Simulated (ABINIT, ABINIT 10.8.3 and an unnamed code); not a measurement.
# CaZnC2O6 (R-3): one GW calculation in two programs

At matched settings, how closely do two programs agree for CaZnC2O6 (R-3)?

Calculated with ABINIT 10.8.3 and the unnamed code; LDA and many-body steps on it, plane waves.

### Step 1. The structure

The structure is trigonal, space group R-3 (No. 148). Conventional cell: a = 4.866 Å, b = 4.866 Å, c = 16.332 Å, α = 90.00°, β = 90.00°, γ = 120.00°. Nearest to Ca lie 6 O at 2.40 Å. Nearest to Zn lie 6 O at 2.13 Å. Nearest to C lie 3 O at 1.30 Å. O has 1 C at 1.30 Å and 1 Zn at 2.13 Å and 1 Ca at 2.40 Å nearest. Farther neighbours and most contacts between anions are not listed.

The cell and positions are those that the Materials Project relaxed with its own functionals (PBE, PBE+U or r2SCAN), kept fixed.

### Step 2. Empty states on the mesh, 2×2×2 mesh, 238 bands

This step: ABINIT 10.8.3; DFT, LDA, plane waves, norm-conserving pseudopotentials.

The sums over transitions need many empty states on a uniform mesh; this step solves for them.

run.abi reads:

```
acell 3*1.0 Angstrom
rprim 
  2.433014964130 1.404701844483 5.444039263300
  -2.433014964130 1.404701844483 5.444039263300
  0.000000000000 -2.809403688966 5.444039263300
ntypat 4
znucl 20 30 6 8
natom 10
typat 1 2 3 3 4 4 4 4 4 4
xred 
  0.000000000000 0.000000000000 0.000000000000
  0.500000000000 0.500000000000 0.500000000000
  0.242541000000 0.242541000000 0.242541000000
  0.757459000000 0.757459000000 0.757459000000
  0.494747000000 0.964090000000 0.273567000000
  0.964090000000 0.273567000000 0.494747000000
  0.273567000000 0.494747000000 0.964090000000
  0.505253000000 0.035910000000 0.726433000000
  0.035910000000 0.726433000000 0.505253000000
  0.726433000000 0.505253000000 0.035910000000
pp_dirpath "pseudos"
pseudos "Ca.upf, Zn.upf, C.upf, O.upf"
ecut 37
ngkpt 2 2 2
nshiftk 1
shiftk 0 0 0
kptopt 1
chksymbreak 0
iscf -2
irdden 1
istwfk *1
nband 238
nbdbuf 20
tolwfr 1e-09
nstep 60
prtvol 0
indata_prefix "in"
outdata_prefix "out"
tmpdata_prefix "tmp"
```

The run is started by

```bash
OMP_NUM_THREADS=1 mpirun -n 4 abinit run.abi > log
```

Numbers of over 12 decimals in the logs are rounded to 6 here.

The log of the run:

```text
.Version 10.8.3 of ABINIT. v10.8.2 released Aug 2026.

 Symmetries : space group R-3 (#148); Bravais hR (rhombohedral)
[... echo of the input left out ...]
== DATASET  1 ==================================================================
-   mpi_nproc: 4, omp_nthreads: 1 (-1 if OMP is not activated)

--- !DatasetInfo
iteration_state: {dtset: 1, }
dimensions: {natom: 10, nkpt: 4, mband: 238, nsppol: 1, nspinor: 1, nspden: 1, mpw: 8140, }
cutoff_energies: {ecut:  37.0, pawecutdg:  -1.0, }
[...]
2.76179    2.76179    2.76978    2.77543    2.77543    2.79991    2.79991    2.80583
   2.81738    2.81738    2.86559    2.86559    2.87124    2.87124    2.90330    2.91080
   2.92840    2.92844    2.95779    2.96162    2.99547    3.00881
 prteigrs : prtvol=0 or 1, do not print more k-points.

== END DATASET(S) ==============================================================
================================================================================

 -outvars: echo values of variables after computation  --------
            nband         238
             nkpt           4
          spgroup         148
 [... the other variables as echoed above ...]

 Calculation completed.
```

Wall time 2.5 min (4 MPI ranks of Arm Neoverse N1, shared host); peak memory 0.57 GiB; 10 min of CPU time.

Numbers from this step:

- gap: 3.804 eV
- k of the valence top: 0.5, 0, 0
- k of the conduction bottom: 0.5, 0.5, 0.5
- least direct gap: 4.850 eV
- k points computed: 4
- lowest point of the top converged band, above the valence top: 72.9167 eV

On this mesh the gap is 3.804 eV.

The density comes from a self-consistent run that is not shown.

### Step 3. Screening, 2×2×2 mesh, 110 bands, screening to 114.3 eV

The RPA dielectric matrix is built and inverted for each q.

This step: RPA screening on LDA, plane waves, norm-conserving pseudopotentials.

Edit run.abi of step 2 so:

```diff
@@ -28,10 +28,11 @@
 chksymbreak 0
-iscf -2
-irdden 1
 istwfk *1
-nband 238
-nbdbuf 20
-tolwfr 1e-09
-nstep 60
-prtvol 0
+occopt 1
+irdwfk 1
+optdriver 3
+nband 110
+ecuteps 4.2
+inclvkb 2
+awtr 1
+symchi 1
 indata_prefix "in"
```

The log of the run:

```text
.Version 10.8.3 of ABINIT. v10.8.2 released Aug 2026.

 Symmetries : space group R-3 (#148); Bravais hR (rhombohedral)
[... echo of the input left out ...]
== DATASET  1 ==================================================================
-   mpi_nproc: 4, omp_nthreads: 1 (-1 if OMP is not activated)

--- !DatasetInfo
iteration_state: {dtset: 1, }
dimensions: {natom: 10, nkpt: 4, mband: 110, nsppol: 1, nspinor: 1, nspden: 1, mpw: 8140, }
cutoff_energies: {ecut:  37.0, pawecutdg:  -1.0, }
electrons: {nelect:   7.40000000E+01, charge:   0.00000000E+00, occopt:   1.00000000E+00, tsmear:   1.00000000E-02, }

 SCREENING: Calculation of the susceptibility and dielectric matrices

 Based on a program developped by R.W. Godby, V. Olevano, G. Onida, and L. Reining.
 Incorporated in ABINIT by V. Olevano, G.-M. Rignanese, and M. Torrent.
.Using double precision arithmetic ; gwpc =  8

[... cell and pseudopotentials left out ...]
--------------------------------------------------------------------------------

 ==== K-mesh for the wavefunctions ====
 Number of points in the irreducible wedge :     4
[... list of points left out ...]
 Together with  6 symmetry operations and time-reversal symmetry
 yields     8 points in the full Brillouin Zone.

 ==== Q-mesh for the screening function ====
 Number of points in the irreducible wedge :     4
[... list of points left out ...]
 Together with  6 symmetry operations and time-reversal symmetry
 yields     8 points in the full Brillouin Zone.

 setmesh: FFT mesh size selected  =    45x   45x   45
          total number of points  =        91125

 vcoul_init : cutoff-mode = AUXILIARY_FUNCTION
 q-points for optical limit:   1
     1)      0.000010    0.000020    0.000030

- screening: taking advantage of time-reversal symmetry
- Maximum band index for partially occupied states nbvw = 37
- Remaining bands to be divided among processors   nbcw = 73
- Number of bands treated by each node ~18

 Number of electrons calculated from density =   74.0000; Expected =   74.0000
 average of density, n =  0.098228
 r_s =    1.3445
 omega_plasma =   30.2324 [eV]

 calculating chi0 at frequencies [eV] :
  1    0.000000E+00    0.000000E+00
  2    0.000000E+00    3.023239E+01

--------------------------------------------------------------------------------
  q-point number  1        q = ( 0.000000, 0.000000, 0.000000) [r.l.u.]
--------------------------------------------------------------------------------
[... chi0 elements left out ...]
 For q-point:  0.000010 0.000020 0.000030
  dielectric constant =   2.9539
  dielectric constant without local fields =   3.2701

  Average fulfillment of the sum rule on Im[epsilon] for q-point    1 :     34.66  [%]
[... wings left out ...]
  q-point number  2        q = ( 0.500000, 0.000000, 0.000000) [r.l.u.]
--------------------------------------------------------------------------------
[... chi0 elements left out ...]
  Average fulfillment of the sum rule on Im[epsilon] for q-point    2 :     40.11  [%]

 [... 2 further q-points ...]
```

Run time: 1.7 min. Hardware: 4 MPI ranks; peak memory 2 GiB.

Numbers from this step:

| Item | Value |
| --- | --- |
| ε∞ with local fields, on this mesh, along the program's q direction | 2.954 |
| the same without local fields | 3.270 |
| plasma frequency | 30.23 eV |
| plane waves in the screening matrix | 309 |

Local fields lower ε∞ by 10 %. On a Γ-centred mesh this coarse the value itself is usually too large, while a short band sum pulls it down.

### Step 4. ABINIT, norm-conserving, Godby-Needs plasmon pole

The self-energy is evaluated for the states that the input lists, and the levels follow from it, in one-shot runs by the linearised quasiparticle equation.

This step: G0W0 on LDA, plane waves, norm-conserving pseudopotentials.

Edit run.abi of step 3 so:

```diff
@@ -31,8 +31,19 @@
 irdwfk 1
-optdriver 3
+optdriver 4
 nband 110
+gwcalctyp 0
+ecutsigx 37
+symsigma 1
+nkptgw 3
+kptgw 
+  0.5000000000 0.0000000000 0.0000000000
+  0.5000000000 0.5000000000 0.5000000000
+  0.0000000000 0.0000000000 0.0000000000
+bdgw 
+  36 39
+  36 39
+  35 39
 ecuteps 4.2
-inclvkb 2
-awtr 1
-symchi 1
+irdscr 1
+ppmodel 1
 indata_prefix "in"
```

The log of the run:

```text
.Version 10.8.3 of ABINIT. v10.8.2 released Aug 2026.

 Symmetries : space group R-3 (#148); Bravais hR (rhombohedral)
[... echo of the input left out ...]
== DATASET  1 ==================================================================
-   mpi_nproc: 4, omp_nthreads: 1 (-1 if OMP is not activated)

--- !DatasetInfo
iteration_state: {dtset: 1, }
dimensions: {natom: 10, nkpt: 4, mband: 110, nsppol: 1, nspinor: 1, nspden: 1, mpw: 8140, }
cutoff_energies: {ecut:  37.0, pawecutdg:  -1.0, }
electrons: {nelect:   7.40000000E+01, charge:   0.00000000E+00, occopt:   1.00000000E+00, tsmear:   1.00000000E-02, }

 SIGMA: Calculation of the GW corrections

 Based on a program developped by R.W. Godby, V. Olevano, G. Onida, and L. Reining.
 Incorporated in ABINIT by V. Olevano, G.-M. Rignanese, and M. Torrent.
.Using double precision arithmetic ; gwpc =  8

[... cell and pseudopotentials left out ...]
--------------------------------------------------------------------------------

 ==== K-mesh for the wavefunctions ====
 Number of points in the irreducible wedge :     4
[... list of points left out ...]
 Together with  6 symmetry operations and time-reversal symmetry
 yields     8 points in the full Brillouin Zone.

 ==== Q-mesh for screening function ====
 Number of points in the irreducible wedge :     4
[... list of points left out ...]
 Together with  6 symmetry operations and time-reversal symmetry
 yields     8 points in the full Brillouin Zone.

 vcoul_init : cutoff-mode = AUXILIARY_FUNCTION
 q-points for optical limit:   1
     1)      0.000010    0.000020    0.000030
 setmesh: FFT mesh size selected  =    64x   64x   64
          total number of points  =       262144

 Number of electrons calculated from density =   74.0000; Expected =   74.0000
 average of density, n =  0.098228
 r_s =    1.3445
 omega_plasma =   30.2324 [eV]

 === KS Band Gaps ===
  >>>> For spin  1
   Minimum direct gap =   4.8496 [eV], located at k-point      :   0.5000  0.5000  0.5000
   Fundamental gap    =   3.8039 [eV], Top of valence bands at :   0.5000  0.0000  0.0000
                                       Bottom of conduction at :   0.5000  0.5000  0.5000
 SIGMA fundamental parameters:
 PLASMON POLE MODEL  1
 number of plane-waves for SigmaX                 8081
 number of plane-waves for SigmaC and W            309
 number of plane-waves for wavefunctions          8081
 number of bands                                   110
 number of independent spin polarizations            1
 number of spinorial components                      1
 number of k-points in IBZ                           4
 number of q-points in IBZ                           4
 number of symmetry operations                       6
 number of k-points in BZ                            8
 number of q-points in BZ                            8
 number of frequencies for dSigma/dE                 9
 frequency step for dSigma/dE [eV]                0.25
 number of omega for Sigma on real axis              0
 max omega for Sigma on real axis  [eV]           0.00
 zcut for avoiding poles [eV]                     0.10

 EPSILON^-1 parameters (SCR file):
 dimension of the eps^-1 matrix on file            309
 dimension of the eps^-1 matrix used               309
 number of plane-waves for wavefunctions          8081
 number of bands                                   110
 number of q-points in IBZ                           4
 number of frequencies                               2
 number of real frequencies                          1
 number of imag frequencies                          1

 matrix elements of self-energy operator (all in [eV])

 Perturbative Calculation

--- !SelfEnergy_ee
iteration_state: {dtset: 1, }
kpoint     : [   0.500,    0.000,    0.000, ]
spin       : 1
KS_gap     :    5.021
QP_gap     :    8.316
Delta_QP_KS:    3.294
data: !SigmaeeData |
     Band     E0 <VxcDFT>   SigX SigC(E0)      Z dSigC/dE  Sig(E)    E-E0       E
       36   1.702 -19.684 -25.006   4.733   0.809  -0.236 -20.161  -0.476   1.225
       37   2.236 -21.296 -26.816   4.864   0.810  -0.234 -21.828  -0.531   1.704
       38   7.257 -15.772  -9.754  -2.713   0.836  -0.196 -13.010   2.763  10.020
       39   7.609 -16.698 -10.791  -2.644   0.831  -0.203 -13.986   2.712  10.321

--- !SelfEnergy_ee
iteration_state: {dtset: 1, }
kpoint     : [   0.500,    0.500,    0.500, ]
spin       : 1
KS_gap     :    4.850
QP_gap     :    7.935
Delta_QP_KS:    3.085
data: !SigmaeeData |
     Band     E0 <VxcDFT>   SigX SigC(E0)      Z dSigC/dE  Sig(E)    E-E0       E
       36   1.190 -22.830 -28.193   4.556   0.813  -0.229 -23.487  -0.656   0.534
       37   1.190 -22.830 -28.193   4.556   0.813  -0.229 -23.487  -0.656   0.534
[...]
--- !SelfEnergy_ee
iteration_state: {dtset: 1, }
kpoint     : [   0.000,    0.000,    0.000, ]
spin       : 1
KS_gap     :    4.892
QP_gap     :    7.839
Delta_QP_KS:    2.947
data: !SigmaeeData |
     Band     E0 <VxcDFT>   SigX SigC(E0)      Z dSigC/dE  Sig(E)    E-E0       E
[...]
37   1.457 -19.250 -24.705   4.741   0.809  -0.236 -19.828  -0.578   0.879
       38   6.349 -15.288  -9.771  -2.722   0.848  -0.179 -12.918   2.370   8.719
       39   7.290 -16.269 -10.633  -2.449   0.830  -0.205 -13.623   2.646   9.936

== END DATASET(S) ==============================================================
================================================================================

 -outvars: echo values of variables after computation  --------
           etotal      0.0000000000E+00
            nband         110
             nkpt           4
          spgroup         148
 [... the other variables as echoed above ...]

 Calculation completed.
```

The job ended after 29 s (4 MPI ranks; peak memory 1.4 GiB; 1.9 min of CPU time).

This step gave:

```yaml
g0w0_gap_on_the_points_computed: 6.765 eV
starting_gap_on_the_mesh: 3.804 eV
k_of_the_valence_top: 0.5, 0, 0
k_of_the_conduction_bottom: 0.5, 0.5, 0.5
z_at_the_valence_top: 0.81
z_at_the_conduction_bottom: 0.848
least_direct_g0w0_gap_on_the_computed_points: 7.84 eV
```

The gap on the mesh goes from 3.80 eV to 6.76 eV, a correction of +2.96 eV.

### Step 5. Screening, 2×2×2 mesh, 110 bands, screening to 114.3 eV

This step: RPA screening on LDA, plane waves, norm-conserving pseudopotentials.

Edit run.abi of step 4 so:

```diff
@@ -31,19 +31,14 @@
 irdwfk 1
-optdriver 4
+optdriver 3
 nband 110
-gwcalctyp 0
-ecutsigx 37
-symsigma 1
-nkptgw 3
-kptgw 
-  0.5000000000 0.0000000000 0.0000000000
-  0.5000000000 0.5000000000 0.5000000000
-  0.0000000000 0.0000000000 0.0000000000
-bdgw 
-  36 39
-  36 39
-  35 39
 ecuteps 4.2
-irdscr 1
-ppmodel 1
+inclvkb 2
+awtr 1
+symchi 1
+gwcalctyp 2
+nfreqre 16
+freqremax 40 eV
+nfreqim 8
+spmeth 1
+nomegasf 120
 indata_prefix "in"
```

The log of the run:

```text
.Version 10.8.3 of ABINIT. v10.8.2 released Aug 2026.

 Symmetries : space group R-3 (#148); Bravais hR (rhombohedral)
[... echo of the input left out ...]
== DATASET  1 ==================================================================
-   mpi_nproc: 4, omp_nthreads: 1 (-1 if OMP is not activated)

--- !DatasetInfo
iteration_state: {dtset: 1, }
dimensions: {natom: 10, nkpt: 4, mband: 110, nsppol: 1, nspinor: 1, nspden: 1, mpw: 8140, }
cutoff_energies: {ecut:  37.0, pawecutdg:  -1.0, }
electrons: {nelect:   7.40000000E+01, charge:   0.00000000E+00, occopt:   1.00000000E+00, tsmear:   1.00000000E-02, }

 SCREENING: Calculation of the susceptibility and dielectric matrices

 Based on a program developped by R.W. Godby, V. Olevano, G. Onida, and L. Reining.
 Incorporated in ABINIT by V. Olevano, G.-M. Rignanese, and M. Torrent.
.Using double precision arithmetic ; gwpc =  8

[... cell and pseudopotentials left out ...]
--------------------------------------------------------------------------------

 ==== K-mesh for the wavefunctions ====
 Number of points in the irreducible wedge :     4
[... list of points left out ...]
 Together with  6 symmetry operations and time-reversal symmetry
 yields     8 points in the full Brillouin Zone.

 ==== Q-mesh for the screening function ====
 Number of points in the irreducible wedge :     4
[... list of points left out ...]
 Together with  6 symmetry operations and time-reversal symmetry
 yields     8 points in the full Brillouin Zone.

 setmesh: FFT mesh size selected  =    45x   45x   45
          total number of points  =        91125

 vcoul_init : cutoff-mode = AUXILIARY_FUNCTION
 q-points for optical limit:   1
     1)      0.000010    0.000020    0.000030

- screening: taking advantage of time-reversal symmetry
- Maximum band index for partially occupied states nbvw = 37
- Remaining bands to be divided among processors   nbcw = 73
- Number of bands treated by each node ~18

 Number of electrons calculated from density =   74.0000; Expected =   74.0000
 average of density, n =  0.098228
 r_s =    1.3445
 omega_plasma =   30.2324 [eV]

 calculating chi0 at frequencies [eV] :
  1    0.000000E+00    0.000000E+00
  2    2.666667E+00    0.000000E+00
  3    5.333333E+00    0.000000E+00
[...]
23    0.000000E+00    7.699663E+01
 24    0.000000E+00    1.084121E+02

--------------------------------------------------------------------------------
  q-point number  1        q = ( 0.000000, 0.000000, 0.000000) [r.l.u.]
--------------------------------------------------------------------------------
[... chi0 elements left out ...]
  [... further frequencies ...]

 No. of calculated frequencies >  15, stop printing
 For q-point:  0.000010 0.000020 0.000030
  dielectric constant =   2.9675
  dielectric constant without local fields =   3.2874

  Average fulfillment of the sum rule on Im[epsilon] for q-point    1 :     34.66  [%]
[... wings left out ...]
  q-point number  2        q = ( 0.500000, 0.000000, 0.000000) [r.l.u.]
--------------------------------------------------------------------------------
[... chi0 elements left out ...]
  [... further frequencies ...]

 No. of calculated frequencies >  15, stop printing
  Average fulfillment of the sum rule on Im[epsilon] for q-point    2 :     40.11  [%]

 [... 2 further q-points ...]
```

Elapsed: 2 min, on 4 MPI ranks; peak memory 2.7 GiB.

This step gave:

```yaml
eps_infinity_with_local_fields_on_this_mesh_along_the_program_s_q_direction: 2.967
the_same_without_local_fields: 3.287
plasma_frequency: 30.23 eV
plane_waves_in_the_screening_matrix: 309
```

[end of part 1 of 3]

[Paths, hosts, dates, memory and timing lines, banners, echoed tables and standing remarks are left out of the program output.]

[Logs are printed without paths, hosts, clocks, repeated set-up lines and the standing remarks that a program may print on its own settings, such as how far it seeks lower states.]

[Runs of the session that timed out or met a known fault of the program may be left out.]

[Hosts, paths, dates, database ids (printed as entryN), source tags and the programs' standing remarks are cut or masked in the printed files.]

[G0W0 gaps are taken among the corrected bands and points alone; a level outside them can change the order at an edge.]

[Where the unnamed code stands beside ABINIT at settings called matched, ABINIT's density can come from a denser mesh and the files from another edition; pairs whose starting gaps differed by over 0.03 eV were left out, so agreement reads better than it is.]
